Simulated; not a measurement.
# Charge state 0 of Br_O in ZnO (P6_3mc)

Wanted: the geometry of Br_O at charge 0 in ZnO (P6_3mc), and the states that it brings. We take a cell of 72 host atoms with 1 O taken out and 1 Br put in.

Main program and level: unnamed code; plane-wave PAW DFT, r2SCAN; relaxation and single points of a defect supercell.

### Step 1. The starting structure

The cell holds 72 atoms: 36 Zn, 35 O and 1 Br. Cell: a = 9.705 Å, b = 9.705 Å, c = 10.424 Å, α = 90.0°, β = 90.0°, γ = 120.0°. It derives from ZnO (space group P6_3mc). Nearest the centre at fractional (0.556, 0.444, 0.440): Br35 at 0.00 Å, Zn30 at 1.97 Å, Zn62 at 1.97 Å, Zn38 at 1.97 Å, Zn33 at 1.98 Å, O32 at 3.21 Å, O28 at 3.21 Å, O64 at 3.21 Å.

The host's dielectric constants go in as inputs: (5.30, 5.30, 5.34) for the electrons alone, (10.07, 10.07, 10.93) with the ions, from a response run on this crystal (DFPT, PBEsol) at that run's own cell.

The cell's shortest repeat is 9.7 Å.

The run is spin-polarised, with the moment locked to 1 μB.

### Step 2. Relaxing the atoms, r2SCAN

Random displacements of about 0.05 Å break the site symmetry at the start, so that the relaxation can reach a distorted minimum if there is one. Forces are taken at one point at (¼, ¼, ¼). The electron count is odd, so at least one spin is unpaired; this run locks the moment at 1 μB.

Contents of q0_M1.relax/input.yaml:

```yaml
crystal:
  lattice:
    - [9.70468648, 0.0, 0.0]
    - [-4.85234324, 8.40450503, 0.0]
    - [0.0, 0.0, 10.424417]
  atoms:
    - { symbol: Zn, position: [0.22222222, 0.11111111, 0.25020876] }
    - { symbol: Zn, position: [0.11111111, 0.22222222, 0.00020876] }
    - { symbol: O, position: [0.22222222, 0.11111111, 0.43994624] }
    - { symbol: O, position: [0.11111111, 0.22222222, 0.18994624] }
    - { symbol: Zn, position: [0.22222222, 0.11111111, 0.75020876] }
    - { symbol: Zn, position: [0.11111111, 0.22222222, 0.50020876] }
    - { symbol: O, position: [0.22222222, 0.11111111, 0.93994624] }
    - { symbol: O, position: [0.11111111, 0.22222222, 0.68994624] }
    - { symbol: Zn, position: [0.22222222, 0.44444444, 0.25020876] }
    - { symbol: Zn, position: [0.11111111, 0.55555556, 0.00020876] }
    - { symbol: O, position: [0.22222222, 0.44444444, 0.43994624] }
    - { symbol: O, position: [0.11111111, 0.55555556, 0.18994624] }
    - { symbol: Zn, position: [0.22222222, 0.44444444, 0.75020876] }
    - { symbol: Zn, position: [0.11111111, 0.55555556, 0.50020876] }
    - { symbol: O, position: [0.22222222, 0.44444444, 0.93994624] }
    - { symbol: O, position: [0.11111111, 0.55555556, 0.68994624] }
    - { symbol: Zn, position: [0.22222222, 0.77777778, 0.25020876] }
    - { symbol: Zn, position: [0.11111111, 0.88888889, 0.00020876] }
    - { symbol: O, position: [0.22222222, 0.77777778, 0.43994624] }
    - { symbol: O, position: [0.11111111, 0.88888889, 0.18994624] }
    - { symbol: Zn, position: [0.22222222, 0.77777778, 0.75020876] }
    - { symbol: Zn, position: [0.11111111, 0.88888889, 0.50020876] }
    - { symbol: O, position: [0.22222222, 0.77777778, 0.93994624] }
    - { symbol: O, position: [0.11111111, 0.88888889, 0.68994624] }
    - { symbol: Zn, position: [0.55555556, 0.11111111, 0.25020876] }
    - { symbol: Zn, position: [0.44444444, 0.22222222, 0.00020876] }
    - { symbol: O, position: [0.55555556, 0.11111111, 0.43994624] }
    - { symbol: O, position: [0.44444444, 0.22222222, 0.18994624] }
    - { symbol: Zn, position: [0.55555556, 0.11111111, 0.75020876] }
    - { symbol: Zn, position: [0.44444444, 0.22222222, 0.50020876] }
    - { symbol: O, position: [0.55555556, 0.11111111, 0.93994624] }
    - { symbol: O, position: [0.44444444, 0.22222222, 0.68994624] }
    - { symbol: Zn, position: [0.55555556, 0.44444444, 0.25020876] }
    - { symbol: Zn, position: [0.44444444, 0.55555556, 0.00020876] }
    - { symbol: Br, position: [0.55555556, 0.44444444, 0.43994624] }
    - { symbol: O, position: [0.44444444, 0.55555556, 0.18994624] }
    - { symbol: Zn, position: [0.55555556, 0.44444444, 0.75020876] }
    - { symbol: Zn, position: [0.44444444, 0.55555556, 0.50020876] }
    - { symbol: O, position: [0.55555556, 0.44444444, 0.93994624] }
    - { symbol: O, position: [0.44444444, 0.55555556, 0.68994624] }
    - { symbol: Zn, position: [0.55555556, 0.77777778, 0.25020876] }
    - { symbol: Zn, position: [0.44444444, 0.88888889, 0.00020876] }
    - { symbol: O, position: [0.55555556, 0.77777778, 0.43994624] }
    - { symbol: O, position: [0.44444444, 0.88888889, 0.18994624] }
    - { symbol: Zn, position: [0.55555556, 0.77777778, 0.75020876] }
    - { symbol: Zn, position: [0.44444444, 0.88888889, 0.50020876] }
    - { symbol: O, position: [0.55555556, 0.77777778, 0.93994624] }
    - { symbol: O, position: [0.44444444, 0.88888889, 0.68994624] }
    - { symbol: Zn, position: [0.88888889, 0.11111111, 0.25020876] }
    - { symbol: Zn, position: [0.77777778, 0.22222222, 0.00020876] }
    - { symbol: O, position: [0.88888889, 0.11111111, 0.43994624] }
    - { symbol: O, position: [0.77777778, 0.22222222, 0.18994624] }
    - { symbol: Zn, position: [0.88888889, 0.11111111, 0.75020876] }
    - { symbol: Zn, position: [0.77777778, 0.22222222, 0.50020876] }
    - { symbol: O, position: [0.88888889, 0.11111111, 0.93994624] }
    - { symbol: O, position: [0.77777778, 0.22222222, 0.68994624] }
    - { symbol: Zn, position: [0.88888889, 0.44444444, 0.25020876] }
    - { symbol: Zn, position: [0.77777778, 0.55555556, 0.00020876] }
    - { symbol: O, position: [0.88888889, 0.44444444, 0.43994624] }
    - { symbol: O, position: [0.77777778, 0.55555556, 0.18994624] }
    - { symbol: Zn, position: [0.88888889, 0.44444444, 0.75020876] }
    - { symbol: Zn, position: [0.77777778, 0.55555556, 0.50020876] }
    - { symbol: O, position: [0.88888889, 0.44444444, 0.93994624] }
    - { symbol: O, position: [0.77777778, 0.55555556, 0.68994624] }
    - { symbol: Zn, position: [0.88888889, 0.77777778, 0.25020876] }
    - { symbol: Zn, position: [0.77777778, 0.88888889, 0.00020876] }
    - { symbol: O, position: [0.88888889, 0.77777778, 0.43994624] }
    - { symbol: O, position: [0.77777778, 0.88888889, 0.18994624] }
    - { symbol: Zn, position: [0.88888889, 0.77777778, 0.75020876] }
    - { symbol: Zn, position: [0.77777778, 0.88888889, 0.50020876] }
    - { symbol: O, position: [0.88888889, 0.77777778, 0.93994624] }
    - { symbol: O, position: [0.77777778, 0.88888889, 0.68994624] }
  host:
    repeats: [3, 3, 2]
    atoms:
      - { symbol: Zn, position: [0.66666667, 0.33333333, 0.50041752] }
      - { symbol: Zn, position: [0.33333333, 0.66666667, 0.00041752] }
      - { symbol: O, position: [0.66666667, 0.33333333, 0.87989248] }
      - { symbol: O, position: [0.33333333, 0.66666667, 0.37989248] }
basis:
  ecutwfc: 500
  xc_grid: 2
hamiltonian:
  xc: r2scan
  pseudopotentials: { kind: paw, paw: { folder: soft_1 } }
kpoints:
  mp_grid: { grid: [1, 1, 1], shift: [0.25, 0.25, 0.25] }
magnetization:
  spin_polarized: true
  initial_magnetization: 1
  spin_locking: { lock_magnetization: hard }
scf:
  occupations: { method: fixed }
  max_iter: 100
output:
  forces: true
  charged_corrections:
    epsilon: [5.3, 5.3, 5.34]
    static_epsilon: [10.07, 10.07, 10.93]
    defect_position: [0.555556, 0.444444, 0.439946]
relax:
  f_tol: 0.02
  max_steps: 80
  random_displacement: { amplitude: 0.05, seed: 8706 }
checkpoint:
  write: "../q0_M1.relax.run"
  compress: false
  write_wavefunctions: true
  write_every: 100000
```

Run with:

```bash
> dft run input.yaml --threads 4 --pin off --max-ram 15073MiB --backend cpu --events-out ev --progress --plain --runs-dir out
```

Numbers of over 12 decimals in the logs are rounded to 6 here.

The program printed:

```text
[... repeated set-up lines and file paths are left out, and long positions are rounded to six places ...]
Warning: This run holds its total moment fixed (magnetization.spin_locking.lock_magnetization: hard) and mixes its density by anderson or broyden (scf.mixing.algorithm, typed or taken by auto). [...]
Engine: dft, aarch64-unknown-linux-gnu
Pseudopotentials: kind: paw
Pseudopotential: Zn, paw, valence charge 12, recommended cutoff 500 eV (meta_gga), soft_1/Zn.paw
Pseudopotential: O, paw, valence charge 6, recommended cutoff 500 eV (meta_gga), soft_1/O.paw
Pseudopotential: Br, paw, valence charge 7, recommended cutoff 500 eV (meta_gga), soft_1/Br.paw
Functional definition: r2SCAN
  parameter k0 = 0.174
  parameter k1 = 0.065
  parameter a1 = 4.9479
  exchange = r2scan_x(k0 = k0, k1 = k1, a1 = a1)
  correlation = r2scan_c
Crystal: 72 atoms, lattice volume = 850.248 Å³
Basis set: ecut = 500 eV, 21561 PW (Γ), exchange–correlation on 144×144×160 points (8 copies of the dense FFT grid, shifted against one another)
Bands: 397, of which v1, the nominal top of the filled ones, is band 325 counted from 1 (324 counted from 0)
Symmetry: 1 space group operations
k-points: 1
Non-local potential: Zn, projectors of the file, l = 0: 2, l = 1: 2, l = 2: 3, l = 3: 1
Non-local potential: O, projectors of the file, l = 0: 2, l = 1: 2, l = 2: 1
Non-local potential: Br, projectors of the file, l = 0: 2, l = 1: 2, l = 2: 2
PAW form: soft (Blöchl's): semilocal exchange-correlation on the pseudo side does not see the compensation charge
PAW frozen core: Zn, regenerated for the run's functional (the file was generated under x = pbe(κ = 0.804, μ = 0.219515), c = pbe(β = 0.066725))
PAW frozen core: O, regenerated for the run's functional (the file was generated under x = pbe(κ = 0.804, μ = 0.219515), c = pbe(β = 0.066725))
PAW frozen core: Br, regenerated for the run's functional (the file was generated under x = pbe(κ = 0.804, μ = 0.219515), c = pbe(β = 0.066725))
PAW one-centre angular grid: Zn, 590 points (default); XC on 160 Gauss nodes
PAW one-centre angular grid: O, 302 points (default); XC on 160 Gauss nodes
PAW one-centre angular grid: Br, 302 points (default); XC on 160 Gauss nodes
Initial density: superposition of atomic densities (chi_scale 0.1, normalization cell, long waves kept (reshape's long-wave potential 0.12 eV rms))
Starting moments: Σ|m| = 1 μB on 72 of 72 sites
Initial wavefunctions: pseudopotential atomic-orbital guess
Functional: x = r2scan, c = r2scan; τ floored in thin density (d = 2e-4 eV/Å³)
SCF iter   1: F=—  HF=-142451.821702 eV  |F-HF|=—  |Δ(HF+E_count)|=         —  Δρ=6.25e-2 (↑6.00e-2 ↓6.25e-2)  dr2=6.74e1  dr2_τ=3.97e-1  dr2_m=1.40e-2  M=1.000 μB ∫|m|=1.000 μB  β_m=1.20  ethr=3.10e-3  ⟨swp⟩=5.0  Hψ=2908  notcnv=0  defer=140
preconditioner: auto → Resta (q_TF=auto, 2.608 Å⁻¹)  ε∞=5.7  [insulator: Δε(μ)=0.821 eV  Ē_g=14.960 eV  n_scr=242 (ndim 8)  ℏωp=32.4 eV  f_vac=0.000  ε∞_Penn≈5.7]
spin=Collinear: Resta preconditioning applied to the charge; magnetization (m = ρ↑ − ρ↓) channel mixes plain (no charge-response kernel on spin).
SCF iter   2: F=—  HF=-142437.172552 eV  |F-HF|=—  |Δ(HF+E_count)|=    1.46e1  Δρ=3.25e-2 (↑3.25e-2 ↓3.23e-2)  dr2=2.17e1  dr2_τ=8.61e-2  dr2_m=1.99e-4  M=1.000 μB ∫|m|=1.022 μB  β_m=1.20  ethr=3.10e-3  ⟨swp⟩=2.0  Hψ=1452  notcnv=0  defer=138  κ⁻¹=1.0e0(r=1)
SCF iter   3: F=—  HF=-142434.572358 eV  |F-HF|=—  |Δ(HF+E_count)|=    2.60e0  Δρ=8.64e-3 (↑8.56e-3 ↓8.64e-3)  dr2=2.49e0  dr2_τ=1.48e-2  dr2_m=5.76e-4  M=1.000 μB ∫|m|=1.034 μB  β_m=1.20  ethr=3.10e-3  ⟨swp⟩=2.5  Hψ=1348  notcnv=0  defer=138  κ⁻¹=1.5e-2(r=2)
SCF iter   4: F=—  HF=-142434.134068 eV  |F-HF|=—  |Δ(HF+E_count)|=   4.38e-1  Δρ=4.29e-3 (↑4.17e-3 ↓4.29e-3)  dr2=4.40e-1  dr2_τ=6.23e-3  dr2_m=6.03e-4  M=1.000 μB ∫|m|=1.044 μB  β_m=1.20  ethr=3.84e-4  ⟨swp⟩=2.0  Hψ=1343  notcnv=0  defer=140  κ⁻¹=7.6e-3(r=3)
SCF iter   5: F=—  HF=-142434.462668 eV  |F-HF|=—  |Δ(HF+E_count)|=   3.29e-1  Δρ=3.66e-3 (↑3.66e-3 ↓3.62e-3)  dr2=1.89e-1  dr2_τ=1.47e-3  dr2_m=2.75e-5  M=1.000 μB ∫|m|=1.046 μB  β_m=1.20  ethr=6.78e-5  ⟨swp⟩=2.5  Hψ=1380  notcnv=0  defer=141  κ⁻¹=6.7e-4(r=4)
SCF iter   6: F=—  HF=-142434.538681 eV  |F-HF|=—  |Δ(HF+E_count)|=   7.60e-2  Δρ=7.87e-4 (↑6.07e-4 ↓7.87e-4)  dr2=1.41e-2  dr2_τ=1.66e-4  dr2_m=1.99e-4  M=1.000 μB ∫|m|=1.045 μB  β_m=1.20  ethr=2.92e-5  ⟨swp⟩=3.0  Hψ=1317  notcnv=0  defer=141  κ⁻¹=1.2e-4(r=5)
SCF iter   7: F=—  HF=-142434.534169 eV  |F-HF|=—  |Δ(HF+E_count)|=   4.51e-3  Δρ=5.37e-4 (↑5.37e-4 ↓5.11e-4)  dr2=5.40e-3  dr2_τ=4.84e-5  dr2_m=1.20e-5  M=1.000 μB ∫|m|=1.046 μB  β_m=1.20  ethr=2.17e-6  ⟨swp⟩=2.5  Hψ=1300  notcnv=0  defer=141  κ⁻¹=2.8e-5(r=6)
SCF iter   8: F=—  HF=-142434.534964 eV  |F-HF|=—  |Δ(HF+E_count)|=   7.95e-4  Δρ=3.67e-4 (↑3.67e-4 ↓3.22e-4)  dr2=1.12e-3  dr2_τ=1.17e-5  dr2_m=9.66e-6  M=1.000 μB ∫|m|=1.046 μB  β_m=1.20  ethr=8.33e-7  ⟨swp⟩=2.0  Hψ=1308  notcnv=0  defer=141  κ⁻¹=1.1e-5(r=7)
SCF iter   9: F=—  HF=-142434.543553 eV  |F-HF|=—  |Δ(HF+E_count)|=   8.59e-3  Δρ=3.88e-4 (↑3.82e-4 ↓3.88e-4)  dr2=2.36e-3  dr2_τ=6.77e-6  dr2_m=1.80e-7  M=1.000 μB ∫|m|=1.045 μB  β_m=1.20  ethr=1.73e-7  ⟨swp⟩=2.0  Hψ=1313  notcnv=0  defer=141  κ⁻¹=1.6e-6(r=8)
[...]
relax step   3: F+E_penalty+E_count = -142440.51365322 eV  Δ(F+E_penalty+E_count) = -1.508e0 eV  max|allowed force component| = 1.452e0 eV/Å  Δτ_max = 0.2000 Å  (9 SCF iters, dr2 threshold 1.00e-4 eV, accepted)
relax step   4: F+E_penalty+E_count = -142441.03523376 eV  Δ(F+E_penalty+E_count) = -5.216e-1 eV  max|allowed force component| = 3.481e-1 eV/Å  Δτ_max = 0.2000 Å  (8 SCF iters, dr2 threshold 1.00e-4 eV, accepted)
relax step   5: F+E_penalty+E_count = -142441.07223504 eV  Δ(F+E_penalty+E_count) = -3.700e-2 eV  max|allowed force component| = 2.523e-2 eV/Å  Δτ_max = 0.0853 Å  (8 SCF iters, dr2 threshold 7.57e-6 eV, accepted)
[...]
relax step   6: F+E_penalty+E_count = -142441.07269392 eV  Δ(F+E_penalty+E_count) = -4.589e-4 eV  max|allowed force component| = 7.750e-3 eV/Å  Δτ_max = 0.0079 Å  (8 SCF iters, accepted)
NSCF: frozen V_eff on 1 k-points
the band table was solved once a step of the walk had ended and its energy, with any forces and stress, was formed, with the checks that follow a solve (3048 applications of the Hamiltonian). They found nothing against the state; [...]
iter 1 solved again at ethr=3.56e-12 eV; its pass at ethr=3.10e-3 eV (dr2=2.31e-8 eV) is discarded
SCF iter   1: F=—  HF=-142441.072694 eV  |F-HF|=—  |Δ(HF+E_count)|=         —  Δρ=1.31e-6 (↑1.31e-6 ↓1.24e-6)  dr2=2.30e-8  dr2_τ=3.20e-10  dr2_m=6.03e-11  M=1.000 μB ∫|m|=1.047 μB  β_m=1.20  ethr=3.56e-12  ⟨swp⟩=3.0  Hψ=2960  notcnv=0
SCF iter   2: F=-142441.072694 eV  HF=-142441.072694 eV  |F-HF|=4.05e-8  |Δ(HF+E_count)|=   4.17e-8  Δρ=9.46e-7 (↑9.36e-7 ↓9.46e-7)  dr2=1.36e-8  dr2_τ=1.38e-10  dr2_m=1.95e-12  M=1.000 μB ∫|m|=1.047 μB  ethr=3.55e-12  ⟨swp⟩=2.0  Hψ=1451  notcnv=0
SCF 7 converged in 2 iterations: F = -142441.072694 eV  dr2 = 1.36e-8
NSCF: frozen V_eff on 1 k-points
the band table was solved once a step of the walk had ended and its energy, with any forces and stress, was formed, with the checks that follow a solve (2228 applications of the Hamiltonian). They found nothing against the state; [...]
SCF converged after 2 iterations
Stability not checked: this state was not tested for a lower state beside it, because the mixer in use, unlike msr1, does not test its closes by its own steps (another_mixer; see scf.mixing.algorithm and scf.lower_state_search)
Magnetization: 1.0000 μB (325.0000 up, 324.0000 down)
Absolute magnetization: 1.0615 μB (∫|ρ↑−ρ↓|, with the PAW one-centre terms)
Spin contamination: 0.0002 ħ² per cell (⟨S²⟩ above its minimum at these occupations)
Per-site moments (μB) at R_I (Å): [(0.00192199, 0.809763), (0.00171117, 0.809812), (0.00896427, 0.792606), [... 69 left out ...]
Free energy (F): -142441.072694 eV
Harris-Foulkes:  -142441.072694 eV  (|F-HF|=4.05e-8)
Internal energy: -142441.072694 eV  (E = F + TS)
E sigma→0 (E₀):  -142441.072694 eV
Fermi energy:    9.732069 (↑ 9.732069, ↓ 6.950767) eV
--- Per-component energies (eV) ---
  E_band       = 982.984780
  E_kinetic    = 11325.853392
  E_local      = -80298.700662  (includes V_loc(G=0)·N_el)
  E_nonlocal   = 31807.861041
  E_hartree    = 30380.110880
  E_xc         = -5166.920563
  E_vxc        = -5515.299862  (∫ρ·V_xc dr)
  E_paw        = -77174.305854  (= ΣΔE_a)
  E_vpaw       = -17419.221300  (= ΣTr[D̂ρ^β])
  E_aug_tail   = 0.011307  (compensation charges beyond the density's cutoff)
  E_vtau       = 322.258865  (kinetic-family band-sum trace: ∫τ·v_τ [+ j·A + Jᵃ·Aᵃ] dr)
  E_ewald      = -53307.131896
  E_core_change = -7.850340  (= ΣΔE_core)
  E_smearing   = -0.000000  (= −TS)
  E_closure    = 0.000000  (closes the sum)
  Σ components = -142441.072694   (vs F -142441.072694, Δ=0.00e0)
--- Forces (eV/Å), atoms counted from 1 ---
  atom   1  Zn    -0.00316522    -0.00189698    -0.00086503
  atom   2  Zn    -0.00155512    -0.00003849     0.00146678
  [... 25 atoms left out ...]
  atom  28  O     -0.00005333     0.00276850     0.00449366
  [... 1 atom left out ...]
  atom  30  Zn    -0.00068838    -0.00231358    -0.00158377
  [... 1 atom left out ...]
  atom  32  O     -0.00113428     0.00175800    -0.00070631
  atom  33  Zn     0.00101245     0.00000595    -0.00148191
  [... 1 atom left out ...]
  atom  35  Br     0.00501915     0.00138147    -0.00544912
  [... 2 atoms left out ...]
  atom  38  Zn    -0.00170101    -0.00071017    -0.00072677
  [... 1 atom left out ...]
  atom  40  O     -0.00005148    -0.00148203    -0.00078266
  [... 19 atoms left out ...]
  atom  60  O     -0.00564258    -0.00273921     0.00800638
  [... 1 atom left out ...]
  atom  62  Zn     0.00503903     0.00178268    -0.00230714
  [... 1 atom left out ...]
  atom  64  O     -0.00494057    -0.00252437    -0.00159466
  [... 8 atoms left out ...]
  max |Σ_I F_I| component: 1.83e-2 eV/Å
--- Band table (eV) ---
  k-point 0 ↑: bands = ["-11.9652", "-11.8525", "-11.8340", "-11.7753", [... 389 left out ...] "17.7359", "17.9301", "17.9824", "18.0211"]
  k-point 0 ↓: bands = ["-11.9415", "-11.8286", "-11.8102", "-11.7523", [... 389 left out ...] "17.7674", "17.9613", "18.0145", "18.0518"]
--- Relaxed structure (6 steps of the walk, 6 accepted, 0 SCFs on fresh bases) ---
  F+E_penalty+E_count = -142441.07269392 eV   max|allowed force component| = 7.750e-3 eV/Å
  atoms:
    - { symbol: Zn, position: [0.223688, 0.111567, 0.248564] }
    - { symbol: Zn, position: [0.109689, 0.221671, 0.003000] }
    [... 25 atoms left out ...]
    - { symbol: O, position: [0.441830, 0.216037, 0.181003] }
    [... 1 atom left out ...]
    - { symbol: Zn, position: [0.420888, 0.174768, 0.518553] }
    [... 1 atom left out ...]
    - { symbol: O, position: [0.443171, 0.219036, 0.700019] }
    - { symbol: Zn, position: [0.556287, 0.444712, 0.193551] }
    [... 1 atom left out ...]
    - { symbol: Br, position: [0.556250, 0.444866, 0.433431] }
    [... 2 atoms left out ...]
    - { symbol: Zn, position: [0.420829, 0.580008, 0.518456] }
    [... 1 atom left out ...]
    - { symbol: O, position: [0.443086, 0.557759, 0.699858] }
    [... 19 atoms left out ...]
    - { symbol: O, position: [0.784997, 0.559230, 0.180781] }
    [... 1 atom left out ...]
    - { symbol: Zn, position: [0.826323, 0.580095, 0.518628] }
    [... 1 atom left out ...]
    - { symbol: O, position: [0.781875, 0.557731, 0.700017] }
    [... 8 atoms left out ...]
```

Wall time 9 min (4 threads of Arm Neoverse V1, shared host); peak memory 5.1 GiB.

The steps of the relaxation:

```
step  energy less that of the first step (eV)  largest force component (eV/Å)
   1                                   0.0000                          8.3241
   2                                  -4.4640                          3.1577
   3                                  -5.9719                          1.4517
   4                                  -6.4935                          0.3481
   5                                  -6.5305                          0.0252
   6                                  -6.5310                          0.0077
```

The atoms that moved most (Å, from the sites as typed, ahead of the random displacement, the mean shift of all atoms taken out):

```
atom      dx      dy      dz  length
Zn33   0.002  -0.001  -0.591   0.591
Zn38  -0.352   0.202   0.190   0.448
Zn62   0.348   0.203   0.191   0.446
Zn30  -0.002  -0.402   0.191   0.445
Zn58   0.058   0.033  -0.106   0.125
Zn26   0.000  -0.067  -0.104   0.124
Zn34  -0.058   0.033  -0.104   0.123
 O60   0.048   0.027  -0.096   0.111
```

The largest force component ends at 0.0077 eV/Å, within the tolerance of 0.02 eV/Å. The energy fell by 6.53 eV, counted from the randomly displaced start.

Neighbours of Br35 at the end:

```
atom  distance (Å)
Zn30         2.437
Zn62         2.437
Zn38         2.441
Zn33         2.501
 O36         3.258
 O28         3.259
 O60         3.261
 O59         3.269
 O27         3.269
 O67         3.270
  O3         3.271
 O43         3.271
 O11         3.273
Zn37         3.324
```

(Part 1 of 2 ends here.)

[Logs are printed without paths, hosts, clocks, repeated set-up lines and the standing remarks that a program may print on its own settings, such as how far it seeks lower states.]

[Hosts, paths, dates, database ids (printed as entryN), source tags and the programs' standing remarks are cut or masked in the printed files.]

[A defect's name tells the site on which it was built; relaxed atoms can leave that site.]

[For some hosts the program warned that the k-mesh of the response run may be too coarse for force constants and the static dielectric constant; such warnings are not shown here.]
